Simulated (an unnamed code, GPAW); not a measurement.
## Optical response of a layer of MoS2

A sheet has no bulk dielectric constant, so the results for MoS2 are given per area. The cell is first relaxed with the unnamed code.

Calculated with GPAW 26.7.0; DFT, PBE, plane-wave PAW (GPAW data sets), scalar-relativistic, RPA, optical limit.

## 1. The starting structure

The cell holds 3 atoms: 1 Mo and 2 S. Its edges and angles: a = 3.160 Å, b = 3.160 Å, c = 29.962 Å, α = 90.0°, β = 90.0°, γ = 60.0°. It derives from MoS2. One layer cut from layered MoS2. Vacuum lies along c. The height across the vacuum is the one that the program set for its solve, not the one typed.

## 2. Relaxation

Spectra hang on bond lengths, so the cell is first brought to its minimum.

This step: DFT, PBE, plane-wave PAW, default files, scalar-relativistic, relaxation (unnamed code).

Contents of input.yaml:

```yaml
crystal:
  lattice:
    - [3.1600000023, 0.0, 0.0]
    - [1.5800000012, 2.736640278, 0.0]
    - [0.0, 0.0, 19.08115]
  atoms:
    - { symbol: Mo, position: [0.6666666667, 0.6666666667, 0.50016115] }
    - { symbol: S, position: [0.0, 0.0, 0.41926194] }
    - { symbol: S, position: [0.0, 0.0, 0.58073806] }
  periodic: [true, true, false]
kpoints:
  mp_grid: { grid: [8, 8, 1] }
scf:
  occupations: { method: fermi_dirac, width: 0.05 }
hamiltonian:
  xc: pbe
output:
  forces: true
  stress: true
relax:
  f_tol: 0.02
  max_steps: 50
  cell: {}
```

On the command line:

```sh
dft run input.yaml --threads 1 --pin off --max-ram 4096MiB --backend cpu --events-out ev --progress --plain --runs-dir out
```

Numbers of over 12 decimals in the logs are rounded to 6 here.

What it wrote:

```text
Warning: crystal.periodic: the lattice vector that does not repeat stood 0.000° off the slab's normal, 19.081 Å along it as the deck builds it. The run solves the slab on a vector along the normal, 29.962 Å long, with every atom where it was (on the deck's vector they left 16.00 Å outside them, and the widest stretch free of ions among them is 1.54 Å). A fractional position that the run reports is one of the run's ce [...]
crystal.periodic: the lattice vector that does not repeat stood 0.000° off the slab's normal, 19.081 Å along it as the deck builds it. The run solves the slab on a vector along the normal, 29.962 Å long, with every atom where it was (on the deck's vector they left 16.00 Å outside them, and the widest stretch free of ions among them is 1.54 Å). A fractional position that the run reports is one of the run's cell, which [...]
Engine: dft, aarch64-unknown-linux-gnu
Pseudopotentials: kind: paw
Pseudopotential: Mo, paw, valence charge 14, recommended cutoff 420 eV (normal), Mo.paw
Pseudopotential: S, paw, valence charge 6, recommended cutoff 420 eV (normal), S.paw
Functional definition: PBE
  parameter kappa = 0.804
  parameter beta = 0.066725
  exchange = pbe_x(kappa = kappa, mu = beta*pi^2/3)
  correlation = pbe_c(beta = beta)
Crystal: 3 atoms, lattice volume = 259.107 Å³
Basis set: ecut = 420 eV, 4997 PW (Γ), exchange–correlation on 48×48×432 points (8 copies of the dense FFT grid, shifted against one another)
Bands: 17, of which v1, the nominal top of the filled ones, is band 13 counted from 1 (12 counted from 0)
Symmetry: 6 space group operations
Space group: P3m1 (ITA 156), of the structure as read, at distance tolerance 6.4e-5 Å
k-points: 10 of 64 (time reversal used)
Non-local potential: Mo, projectors of the file, l = 0: 3, l = 1: 2, l = 2: 2, l = 3: 1
Non-local potential: S, projectors of the file, l = 0: 2, l = 1: 2, l = 2: 2
PAW form: soft (Blöchl's): semilocal exchange-correlation on the pseudo side does not see the compensation charge
PAW one-centre angular grid: Mo, 590 points (default); XC on 64 Gauss nodes
PAW one-centre angular grid: S, 110 points (default); XC on 64 Gauss nodes
Initial density: superposition of atomic densities (neutral atoms: chi_scale 0, normalization atom), corrected by the library's trained network
Initial wavefunctions: pseudopotential atomic-orbital guess
Functional: x = pbe(κ = 0.804, μ = 0.219515), c = pbe(β = 0.066725)
SCF iter   1: F=—  HF=-6762.783549 eV  |F-HF|=—  |Δ(HF+E_count)|=         —  Δρ=2.57e-3  dr2=7.86e-3  ethr=1.77e-3  ⟨swp⟩=14.5  Hψ=1714  notcnv=0
preconditioner: auto → none  [insulator: Δε(μ)=1.825 eV  Ē_g=8.194 eV  σ=0.050 eV  W_gap=1.00  n_scr=16 (ndim 8)  ℏωp=9.8 eV  f_vac=0.766  D(μ)=0.00/eV (n_scr^D=0)  ε∞_Penn≈2.4]
SCF iter   2: F=—  HF=-6762.792386 eV  |F-HF|=—  |Δ(HF+E_count)|=   8.84e-3  Δρ=2.05e-3  dr2=2.17e-2  ethr=3.02e-5  ⟨swp⟩=3.6  Hψ=551  notcnv=0
SCF iter   3: F=—  HF=-6762.791211 eV  |F-HF|=—  |Δ(HF+E_count)|=   1.17e-3  Δρ=1.24e-3  dr2=5.07e-3  ethr=3.02e-5  ⟨swp⟩=3.0  Hψ=366  notcnv=0
SCF iter   4: F=—  HF=-6762.792478 eV  |F-HF|=—  |Δ(HF+E_count)|=   1.27e-3  Δρ=4.94e-4  dr2=2.69e-3  ethr=1.95e-5  ⟨swp⟩=2.5  Hψ=235  notcnv=0
SCF iter   5: F=—  HF=-6762.792409 eV  |F-HF|=—  |Δ(HF+E_count)|=   6.89e-5  Δρ=1.33e-4  dr2=2.82e-5  ethr=1.03e-5  ⟨swp⟩=2.5  Hψ=232  notcnv=0
SCF iter   6: F=—  HF=-6762.792441 eV  |F-HF|=—  |Δ(HF+E_count)|=   3.22e-5  Δρ=5.65e-5  dr2=4.93e-6  ethr=1.09e-7  ⟨swp⟩=4.3  Hψ=432  notcnv=0
SCF iter   7: F=—  HF=-6762.792444 eV  |F-HF|=—  |Δ(HF+E_count)|=   2.50e-6  Δρ=1.04e-5  dr2=3.86e-7  ethr=1.90e-8  ⟨swp⟩=3.4  Hψ=348  notcnv=0
SCF iter   8: F=-6762.792444 eV  HF=-6762.792444 eV  |F-HF|=1.49e-7  |Δ(HF+E_count)|=   2.56e-7  Δρ=3.47e-6  dr2=1.60e-8  ethr=3.85e-10  ⟨swp⟩=7.8  Hψ=888  notcnv=0
SCF 1 converged in 8 iterations: F = -6762.792444 eV  dr2 = 1.60e-8
  greatest PAW one-centre occupation: 0.998 electrons in one spin orbital (limit 2), on the Mo atom at site 0 (counted from 0), in its partial waves of l = 0
relax step   1: F+E_penalty+E_count = -6762.79244425 eV  Δ(F+E_penalty+E_count) = +0.000e0 eV  max|allowed force component| = 6.409e-1 eV/Å  Δτ_max = 0.0000 Å  P = +2.498 N/m  Ω = 259.107 Å³  fix = [c, alpha, beta]  reactions: c +0.000 N/m  (8 SCF iters, dr2 threshold 1.00e-7 eV, accepted)
Crystal: 3 atoms, lattice volume = 261.956 Å³
Basis set: ecut = 420 eV, 5129 PW (Γ), exchange–correlation on 48×48×432 points (8 copies of the dense FFT grid, shifted against one another)
Initial density: handed on by an earlier stage of this run
Initial wavefunctions: those handed on with the density
iter 1 solved again at ethr=4.34e-5 eV; its pass at ethr=3.10e-3 eV (dr2=1.13e-2 eV) is discarded
SCF iter   1: F=—  HF=-6762.815728 eV  |F-HF|=—  |Δ(HF+E_count)|=         —  Δρ=1.42e-3  dr2=1.08e-2  ethr=4.34e-5  ⟨swp⟩=2.2  Hψ=1522  notcnv=0
preconditioner: auto → none  [insulator: Δε(μ)=1.957 eV  Ē_g=8.021 eV  σ=0.050 eV  W_gap=1.00  n_scr=16 (ndim 8)  ℏωp=9.7 eV  f_vac=0.765  D(μ)=0.00/eV (n_scr^D=0)  ε∞_Penn≈2.5]
SCF iter   2: F=—  HF=-6762.820820 eV  |F-HF|=—  |Δ(HF+E_count)|=   5.09e-3  Δρ=2.39e-3  dr2=5.04e-2  ethr=4.14e-5  ⟨swp⟩=3.0  Hψ=399  notcnv=0  recentre
SCF iter   3: F=—  HF=-6762.814251 eV  |F-HF|=—  |Δ(HF+E_count)|=   6.57e-3  Δρ=7.22e-4  dr2=2.00e-3  ethr=4.14e-5  ⟨swp⟩=3.2  Hψ=376  notcnv=0
SCF iter   4: F=—  HF=-6762.814548 eV  |F-HF|=—  |Δ(HF+E_count)|=   2.97e-4  Δρ=4.80e-4  dr2=6.34e-3  ethr=7.69e-6  ⟨swp⟩=2.8  Hψ=357  notcnv=0  recentre
SCF iter   5: F=—  HF=-6762.813998 eV  |F-HF|=—  |Δ(HF+E_count)|=   5.51e-4  Δρ=2.09e-4  dr2=6.88e-5  ethr=7.69e-6  ⟨swp⟩=2.4  Hψ=223  notcnv=0
SCF iter   6: F=—  HF=-6762.813976 eV  |F-HF|=—  |Δ(HF+E_count)|=   2.13e-5  Δρ=7.83e-5  dr2=8.60e-6  ethr=2.65e-7  ⟨swp⟩=3.6  Hψ=374  notcnv=0
SCF iter   7: F=—  HF=-6762.813977 eV  |F-HF|=—  |Δ(HF+E_count)|=   7.01e-7  Δρ=3.11e-5  dr2=1.29e-6  ethr=3.31e-8  ⟨swp⟩=2.6  Hψ=294  notcnv=0
SCF iter   8: F=-6762.813977 eV  HF=-6762.813977 eV  |F-HF|=7.24e-8  |Δ(HF+E_count)|=   1.04e-7  Δρ=6.41e-6  dr2=1.09e-7  ethr=1.15e-9  ⟨swp⟩=7.5  Hψ=856  notcnv=0
SCF 2 converged in 8 iterations: F = -6762.813977 eV  dr2 = 1.09e-7
relax step   2: F+E_penalty+E_count = -6762.81397713 eV  Δ(F+E_penalty+E_count) = -2.153e-2 eV  max|allowed force component| = 1.581e-1 eV/Å  Δτ_max = 0.0340 Å  P = +0.086 N/m  Ω = 261.956 Å³  energy of the carried Pulay correction = -6.585e-5 eV  fix = [c, alpha, beta]  reactions: c +0.000 N/m  (8 SCF iters, dr2 threshold 3.00e-7 eV, accepted)
Crystal: 3 atoms, lattice volume = 263.815 Å³
Basis set: ecut = 420 eV, 5225 PW (Γ), exchange–correlation on 48×48×432 points (8 copies of the dense FFT grid, shifted against one another)
iter 1 solved again at ethr=2.36e-6 eV; its pass at ethr=3.10e-3 eV (dr2=6.13e-4 eV) is discarded
SCF iter   1: F=—  HF=-6762.815717 eV  |F-HF|=—  |Δ(HF+E_count)|=         —  Δρ=4.77e-4  dr2=5.77e-4  ethr=2.36e-6  ⟨swp⟩=4.6  Hψ=1679  notcnv=0
preconditioner: auto → none  [insulator: Δε(μ)=1.806 eV  Ē_g=8.008 eV  σ=0.050 eV  W_gap=1.00  n_scr=16 (ndim 8)  ℏωp=9.7 eV  f_vac=0.767  D(μ)=0.00/eV (n_scr^D=0)  ε∞_Penn≈2.5]
SCF iter   2: F=—  HF=-6762.815620 eV  |F-HF|=—  |Δ(HF+E_count)|=   9.72e-5  Δρ=2.77e-4  dr2=3.46e-4  ethr=2.22e-6  ⟨swp⟩=3.0  Hψ=330  notcnv=0
SCF iter   3: F=—  HF=-6762.815647 eV  |F-HF|=—  |Δ(HF+E_count)|=   2.69e-5  Δρ=2.85e-4  dr2=6.01e-4  ethr=1.33e-6  ⟨swp⟩=2.7  Hψ=301  notcnv=0
SCF iter   4: F=—  HF=-6762.815568 eV  |F-HF|=—  |Δ(HF+E_count)|=   7.85e-5  Δρ=8.07e-5  dr2=1.69e-5  ethr=1.33e-6  ⟨swp⟩=3.0  Hψ=269  notcnv=0
SCF iter   5: F=—  HF=-6762.815571 eV  |F-HF|=—  |Δ(HF+E_count)|=   2.65e-6  Δρ=7.45e-5  dr2=1.68e-4  ethr=6.50e-8  ⟨swp⟩=3.9  Hψ=418  notcnv=0
SCF iter   6: F=—  HF=-6762.815556 eV  |F-HF|=—  |Δ(HF+E_count)|=   1.49e-5  Δρ=1.40e-5  dr2=3.53e-7  ethr=6.50e-8  ⟨swp⟩=2.5  Hψ=238  notcnv=0
SCF iter   7: F=-6762.815556 eV  HF=-6762.815556 eV  |F-HF|=1.13e-7  |Δ(HF+E_count)|=   8.69e-8  Δρ=5.61e-6  dr2=1.27e-7  ethr=1.15e-9  ⟨swp⟩=7.7  Hψ=860  notcnv=0
SCF 3 converged in 7 iterations: F = -6762.815556 eV  dr2 = 1.27e-7
relax step   3: F+E_penalty+E_count = -6762.81555598 eV  Δ(F+E_penalty+E_count) = -1.579e-3 eV  max|allowed force component| = 1.362e-2 eV/Å  Δτ_max = 0.0127 Å  P = -0.179 N/m  Ω = 263.815 Å³  energy of the carried Pulay correction = -1.084e-4 eV  fix = [c, alpha, beta]  reactions: c -0.000 N/m  (7 SCF iters, dr2 threshold 3.00e-7 eV, accepted)
[...]
relax step   4: F+E_penalty+E_count = -6762.81571273 eV  Δ(F+E_penalty+E_count) = -1.567e-4 eV  max|allowed force component| = 1.047e-3 eV/Å  Δτ_max = 0.0020 Å  P = -0.005 N/m  Ω = 263.181 Å³  energy of the carried Pulay correction = -9.396e-5 eV  fix = [c, alpha, beta]  reactions: c -0.000 N/m  (7 SCF iters, dr2 threshold 4.70e-8 eV, accepted)
Initial wavefunctions: pseudopotential atomic-orbital guess (no wavefunctions were taken with the density)
iter 1 solved again at ethr=1.48e-7 eV; its pass at ethr=3.10e-3 eV (dr2=3.85e-5 eV) is discarded
SCF iter   1: F=—  HF=-6762.815527 eV  |F-HF|=—  |Δ(HF+E_count)|=         —  Δρ=3.14e-5  dr2=1.32e-7  ethr=1.48e-7  ⟨swp⟩=6.6  Hψ=2584  notcnv=0
preconditioner: auto → none  [insulator: Δε(μ)=1.835 eV  Ē_g=8.020 eV  σ=0.050 eV  W_gap=1.00  n_scr=16 (ndim 8)  ℏωp=9.7 eV  f_vac=0.766  D(μ)=0.00/eV (n_scr^D=0)  ε∞_Penn≈2.5]
SCF iter   2: F=—  HF=-6762.815694 eV  |F-HF|=—  |Δ(HF+E_count)|=   1.67e-4  Δρ=1.63e-5  dr2=6.79e-7  ethr=5.06e-10  ⟨swp⟩=4.5  Hψ=471  notcnv=0
SCF iter   3: F=—  HF=-6762.815724 eV  |F-HF|=—  |Δ(HF+E_count)|=   2.98e-5  Δρ=1.35e-5  dr2=9.20e-7  ethr=5.06e-10  ⟨swp⟩=3.9  Hψ=348  notcnv=0
SCF iter   4: F=—  HF=-6762.815788 eV  |F-HF|=—  |Δ(HF+E_count)|=   6.44e-5  Δρ=4.75e-6  dr2=6.73e-8  ethr=5.06e-10  ⟨swp⟩=3.0  Hψ=262  notcnv=0
SCF iter   5: F=—  HF=-6762.815802 eV  |F-HF|=—  |Δ(HF+E_count)|=   1.33e-5  Δρ=1.56e-6  dr2=1.75e-9  ethr=2.59e-10  ⟨swp⟩=2.8  Hψ=265  notcnv=0
SCF iter   6: F=—  HF=-6762.815805 eV  |F-HF|=—  |Δ(HF+E_count)|=   3.42e-6  Δρ=5.15e-7  dr2=2.06e-10  ethr=6.74e-12  ⟨swp⟩=4.1  Hψ=419  notcnv=0
SCF iter   7: F=—  HF=-6762.815806 eV  |F-HF|=—  |Δ(HF+E_count)|=   5.31e-7  Δρ=1.91e-7  dr2=2.52e-11  ethr=1.00e-12  ⟨swp⟩=3.3  Hψ=308  notcnv=0
SCF iter   8: F=-6762.815806 eV  HF=-6762.815806 eV  |F-HF|=5.54e-9  |Δ(HF+E_count)|=   1.63e-7  Δρ=3.00e-8  dr2=1.82e-12  ethr=1.00e-12  ⟨swp⟩=10.4  Hψ=1154  notcnv=0
SCF 5 converged in 8 iterations: F = -6762.815806 eV  dr2 = 1.82e-12
relax step   5: F+E_penalty+E_count = -6762.81580573 eV  Δ(F+E_penalty+E_count) = -9.299e-5 eV  max|allowed force component| = 1.090e-3 eV/Å  Δτ_max = 0.0000 Å  P = -0.006 N/m  Ω = 263.181 Å³  fix = [c, alpha, beta]  reactions: c -0.000 N/m  stress off target by 5.57e-3 N/m on what of the cell is left free  SCF on the basis re-selected at this cell (its energy is not comparable with the rows above)  (8 SCF iters)
basis re-selected at this cell: Δ(F+E_penalty+E_count) = -9.299e-5 eV, ΔP = -0.000 N/m vs the last step (what re-selecting the basis moved, of the pressure what is left beyond the Pulay correction that the steps carried, after the strain that the cell walked since its last selection, with what the two solves' SCF thresholds leave and, on support functions, any second-order correction that the steps lacked; it is no m [...]
SCF converged after 8 iterations
Free energy (F): -6762.815806 eV
Harris-Foulkes:  -6762.815806 eV  (|F-HF|=5.54e-9)
Internal energy: -6762.815806 eV  (E = F + TS)
E sigma→0 (E₀):  -6762.815806 eV
Fermi energy:    -5.056780 eV
--- Per-component energies (eV) ---
  E_band       = -576.065469
  E_kinetic    = 654.891390
  E_local      = -44008.335044  (includes V_loc(G=0)·N_el)
  E_nonlocal   = 199.060617
  E_hartree    = 21567.963378
  E_xc         = -378.033289
  E_vxc        = -404.341697  (∫ρ·V_xc dr)
  E_paw        = -4401.470334  (= ΣΔE_a)
  E_vpaw       = -153.267435  (= ΣTr[D̂ρ^β])
  E_aug_tail   = 0.000043  (compensation charges beyond the density's cutoff)
  E_ewald      = 19603.107433
  E_smearing   = -0.000000  (= −TS)
  E_closure    = -0.000000  (closes the sum)
  Σ components = -6762.815806   (vs F -6762.815806, Δ=0.00e0)
--- Forces (eV/Å), atoms counted from 1 ---
  atom   1  Mo     0.00000000     0.00000000     0.00049256
  atom   2  S      0.00000000     0.00000000     0.00059739
  atom   3  S      0.00000000     0.00000000    -0.00108946
  max |Σ_I F_I| component: 4.94e-7 eV/Å
--- 2D stress c σ (N/m, compression-positive) ---
       -0.005569       0.000000      -0.000000
        0.000000      -0.005569      -0.000000
       -0.000000      -0.000000      -0.000000
  P = ½ c Tr σ = -0.0056 N/m
--- Relaxed structure (4 steps of the walk, 4 accepted, 1 SCFs on fresh bases) ---
  F+E_penalty+E_count = -6762.81580573 eV   max|allowed force component| = 1.090e-3 eV/Å   (the final SCF, on the basis selected at the relaxed cell)
  cell:  # Å, volume = 263.1807 Å³
    - [3.184741, -2.9093502967252652e-11, 0]
    - [1.592371, 2.758067, 0]
    - [0, 0, 29.962300134276]
  atoms:
    - { symbol: Mo, position: [0.666667, 0.666667, 0.318453] }
    - { symbol: S, position: [-9.251858538650677e-17, -1.4391779949442987e-17, 0.266297] }
    - { symbol: S, position: [-9.251858538650677e-17, -1.4391779949442987e-17, 0.370610] }
```

The job ended after 22 s (1 thread of Arm Neoverse V1, shared host; peak memory 0.4 GiB).

With the open boundary the program solves in a cell lengthened to 30.0 Å along the normal; volumes below are of that cell.

The steps of the relaxation:

```
step  energy less that of the first step (eV)  largest force component (eV/Å)  volume (Å³)
   1                                   0.0000                          0.6409       259.11
   2                                  -0.0215                          0.1581       261.96
   3                                  -0.0231                          0.0136       263.81
   4                                  -0.0233                          0.0010       263.18
  5*                                  -0.0234                          0.0011       263.18
```

Relaxation steps marked * repeat the geometry before them on a plane-wave basis chosen anew for their cell, so energy and pressure can jump there.

Forces are held to the 6 operations that the run works with; a distortion that breaks them can't arise in this run.

| cell as run | before | after | change |
| --- | --- | --- | --- |
| a (Å) | 3.160 | 3.185 | +0.8 % |
| b (Å) | 3.160 | 3.185 | +0.8 % |

The atoms that moved most (Å, along periodic axes as changes of fractional coordinates times the final cell, across vacuum about the mean position):

```
atom     dx     dy      dz  length
  S3  0.000  0.000   0.023   0.023
  S2  0.000  0.000  -0.021   0.021
```

The relaxed structure:

```xyz
3
Lattice="3.1847 0.0000 0.0000 1.5924 2.7581 0.0000 0.0000 0.0000 29.9623" Properties=species:S:1:pos:R:3
Mo    3.1847    1.8387    9.5416
S     0.0000    0.0000    7.9789
S     0.0000    0.0000   11.1043
```

The relaxation ends with a largest force component of 0.0011 eV/Å.

(Continued in part 2 of 2.)

[Machine, clock and banner lines and Python warnings are left out of the logs.]

[Logs are printed without paths, hosts, clocks, repeated set-up lines and the standing remarks that a program may print on its own settings, such as how far it seeks lower states.]

[Hosts, paths, dates, database ids (printed as entryN), source tags and the programs' standing remarks are cut or masked in the printed files.]
